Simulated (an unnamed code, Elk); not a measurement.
# Accuracy in the optics of TaCuP2 (model structure)

How far do the settings move the optical read-outs of TaCuP2 (model structure)? The cell was made here by substitution or stacking, whether or not such a phase is known. It was built so: All N replaced by P in the R-3m structure of TaCuN2. The cell is first relaxed with the unnamed code.

Method: DFT, LDA, all-electron APW+lo, Dirac cores, scalar-relativistic bands, independent-particle optical response without local fields, in Elk 11.2.3 (patched build).

Most raw output is cut from this account.

### 1. Starting point

The structure is trigonal, space group R-3m (No. 166). Conventional cell: a = 3.594 Å, b = 3.594 Å, c = 19.983 Å, α = 90.00°, β = 90.00°, γ = 120.00°. Ta has 6 P at 2.28 Å nearest. Cu has 2 P at 2.38 Å nearest. Nearest to P lie 3 Ta at 2.28 Å and 1 Cu at 2.38 Å. All N replaced by P in the R-3m structure of TaCuN2. Farther neighbours are not listed.

### 2. Relaxation

The structure was built or cut out here, so it is relaxed before any spectrum is computed.

This step: DFT, LDA, plane-wave PAW, default files, scalar-relativistic, relaxation (unnamed code).

input.yaml reads:

```yaml
crystal:
  lattice:
    - [1.79684324, 1.03740793, 6.6610018]
    - [-1.79684324, 1.03740793, 6.6610018]
    - [0.0, -2.07481586, 6.6610018]
  atoms:
    - { symbol: Ta, position: [0.5, 0.5, 0.5] }
    - { symbol: Cu, position: [0.0, 0.0, 0.0] }
    - { symbol: P, position: [0.881, 0.881, 0.881] }
    - { symbol: P, position: [0.119, 0.119, 0.119] }
kpoints:
  mp_grid: { grid: [7, 7, 7] }
scf:
  occupations: { method: fermi_dirac, width: 0.05 }
hamiltonian:
  xc: lda
output:
  forces: true
  stress: true
  write_density: true
  write_potential: true
  elf: true
  volumetric_format: npy
relax:
  f_tol: 0.02
  max_steps: 50
  cell: {}
```

On the command line:

```
dft run input.yaml --threads 2 --pin off --max-ram 5120MiB --backend cpu --events-out ev --progress --plain --runs-dir out
```

Wall time 35 s (2 threads of Arm Neoverse V2, shared host); peak memory 0.41 GiB; 67 s of CPU time.

Relaxation path:

```csv
step,energy less that of the first step (eV),largest force component (eV/Å),pressure (GPa),volume (Å³)
1,0.0000,6.9895,23.13,74.50
2,-2.4233,3.3389,4.06,79.03
3,-3.2527,0.0265,-1.86,77.65
4,-3.6415,0.5796,-4.97,74.52
5,-3.9807,0.3183,-4.08,69.35
6,-4.0561,0.2060,0.60,63.64
7,-4.0781,0.0710,0.87,64.84
8,-4.0788,0.0502,-0.17,65.25
9,-4.0788,0.0335,-0.22,65.29
10,-4.0790,0.0000,0.00,65.19
11*,-4.0924,0.0019,0.30,65.19
12,-4.0928,0.0016,0.02,65.18
13*,-4.0928,0.0015,0.02,65.18
```

Relaxation steps marked * repeat the geometry before them on a plane-wave basis chosen anew for their cell, so energy and pressure can jump there. Relaxation step 9 was tried and not accepted.

The run keeps the 12 symmetry operations that it works with, so distortions that break them were not tested.

```csv
cell as run,before,after,change
a (Å),6.977,7.954,+14.0 %
b (Å),6.977,7.954,+14.0 %
c (Å),6.977,7.954,+14.0 %
α (°),29.85,22.60,-24.3 %
β (°),29.85,22.60,-24.3 %
γ (°),29.85,22.60,-24.3 %
volume (Å³/atom),18.62,16.30,-12.5 %
```

The atoms that moved most (Å, as changes of fractional coordinates times the final cell):

```csv
atom,dx,dy,dz,length
P3,0.000,0.000,0.601,0.601
P4,0.000,0.000,-0.601,0.601
```

The relaxation ends with a largest force component of 0.0015 eV/Å and a pressure of 0.02 GPa.

### 3. Ground state

First the ground state: is it a metal or has it a gap?

This step: DFT, LDA, all-electron APW+lo, Dirac cores, scalar-relativistic bands, ground state (Elk 11.2.3 (patched build)).

elk.in reads:

```
tasks
  0
  120

xctype
  3

nempty
  8

lorbcnd
  .true.

rgkmax
  7.0

swidth
  0.0018375

maxscl
  100

epsengy
  1e-05

sppath
  './'

avec
  2.9450067030 1.7003004127 14.6409873358
  -2.9450067030 1.7003004127 14.6409873358
  0.0000000000 -3.4006008254 14.6409873358

atoms
  3
  'Ta.in'
  1
  0.5000000000 0.5000000000 0.5000000000   0.000 0.000 0.000
  'Cu.in'
  1
  1.0000000000 1.0000000000 1.0000000000   0.000 0.000 0.000
  'P.in'
  2
  0.9068566694 0.9068566694 0.9068566694   0.000 0.000 0.000
  0.0931433306 0.0931433306 0.0931433306   0.000 0.000 0.000

ngridk
  7 7 7
```

On the command line:

```
OMP_NUM_THREADS=2 elk
```

Read-outs, printed or worked out from the files:

```
total energy           : -17951 Ha
Fermi energy           : 8.216 eV
DOS at the Fermi level : 1.159 states/eV/cell
```

There are states at the Fermi level within the smearing, so the occupations stay smeared and the carriers get a Drude term.

### 4. Independent particles

The spectrum is a sum over vertical transitions between filled and empty bands at the fixed density, so many empty bands are needed.

This step: DFT, LDA, all-electron APW+lo, Dirac cores, scalar-relativistic bands, independent-particle optical response without local fields (Elk 11.2.3 (patched build)).

elk.in, as its differences from that of step 3:

```diff
@@ -1,4 +1,10 @@
 tasks
-  0
-  120
+  121
+
+optcomp
+  1 1
+  3 3
+
+intraband
+  .true.
 
@@ -17,9 +23,7 @@
 swidth
-  0.0018375
+  0.0110248
 
-maxscl
-  100
-
-epsengy
-  1e-05
+wplot
+  400 100 0
+  0.0 0.73499
```

On the command line:

```
OMP_NUM_THREADS=2 elk
```

Read-outs, printed or worked out from the files:

- Drude plasma energy, first axis: 3.935 eV

Sum at mesh points, not converged in k. Table of Im ε by photon energy; read off at these points:

```csv
photon energy (eV),E ∥ x,E ∥ z
0.50,33.9,14.9
1.00,18.7,9.30
1.50,21.1,8.09
2.00,24.7,12.9
2.10,25.1,14.2
2.50,21.7,15.4
3.00,16.3,18.0
3.50,10.9,17.6
4.00,9.52,15.2
4.50,8.79,13.6
5.00,8.69,11.5
5.50,7.75,10.5
6.00,7.11,11.9
6.50,5.93,10.4
7.00,5.11,9.79
7.50,5.39,9.20
8.00,5.27,7.85
8.50,4.46,5.71
9.00,4.32,4.49
9.50,3.68,3.46
10.00,3.20,2.93
10.50,2.88,2.20
11.00,2.62,1.78
11.50,2.45,1.74
12.00,2.16,1.52
12.50,1.91,1.33
13.00,1.56,1.26
13.50,1.48,1.10
14.00,1.31,0.913
14.50,1.13,0.835
15.00,1.05,0.848
15.50,0.931,0.747
16.00,0.799,0.603
16.50,0.688,0.551
17.00,0.616,0.483
17.50,0.561,0.397
18.00,0.556,0.359
18.50,0.567,0.343
19.00,0.482,0.332
19.50,0.441,0.340
```

The Im ε (E ∥ x) has a distinct peak at 2.10 eV. 

### 5. One more variant

In this try the input is made faulty on purpose, to show what that does.

elk.in, as its differences from that of step 4:

```diff
@@ -27,3 +27,3 @@
   400 100 0
-  0.0 0.73499
+  0.0 20
```

On the command line:

```
OMP_NUM_THREADS=2 elk
```

The run finished. A setting was moved off its sound value on purpose, so it serves as a test and not as the result.

The fault put into the input: the energy window typed in electronvolts.

The cure is to go back to the base run's input.

The Drude plasma energy along the first axis stays at 3.93 eV.

The runs together, line E ∥ x. The Im ε, E ∥ x by photon energy; read off at these points:

```csv
photon energy (eV),sound run,this run
1,18.7,-
2,24.7,20.7
3,16.3,17.8
4,9.52,10.0
5,8.69,8.30
6,7.11,6.68
7,5.11,5.10
8,5.27,5.00
9,4.32,4.16
10,3.20,3.29
11,2.62,2.58
12,2.16,2.16
13,1.56,1.72
14,1.31,1.34
15,1.05,1.05
16,0.799,0.798
17,0.616,0.631
18,0.556,0.528
19,0.482,0.475
```

### 6. Outcome

```
Drude plasma energy, first axis : 3.93 eV
```

**Reading.** Along x the bare Drude plasma energy is 3.9 eV; Re ε first rises through zero at 0.65 eV, far lower, because interband transitions screen the carriers. Im ε is 24 there, so the loss peak at that energy is weak. The carriers' damping of 0.3 eV is typed, not computed; at 0.8 eV the carriers give 40 % of Im ε along the first axis; the rest comes from the sum over bands, which at low energy also holds close bands and the noise of the mesh. Spin-orbit coupling is left out although heavy atoms are present. In the base run the sum runs over mesh points 0.33 Å⁻¹ apart with no interpolation, so peaks are partly noise of the mesh, and the Drude plasma energy, a sum over the Fermi surface, isn't converged. Besides steps told in other documents, this task had 2 runs with a known fault of program or setting; those not told in a step above aren't shown.

[Machine, clock and banner lines and Python warnings are left out of the logs.]

[Logs are printed without paths, hosts, clocks, repeated set-up lines and the standing remarks that a program may print on its own settings, such as how far it seeks lower states.]

[Hosts, paths, dates, database ids (printed as entryN), source tags and the programs' standing remarks are cut or masked in the printed files.]
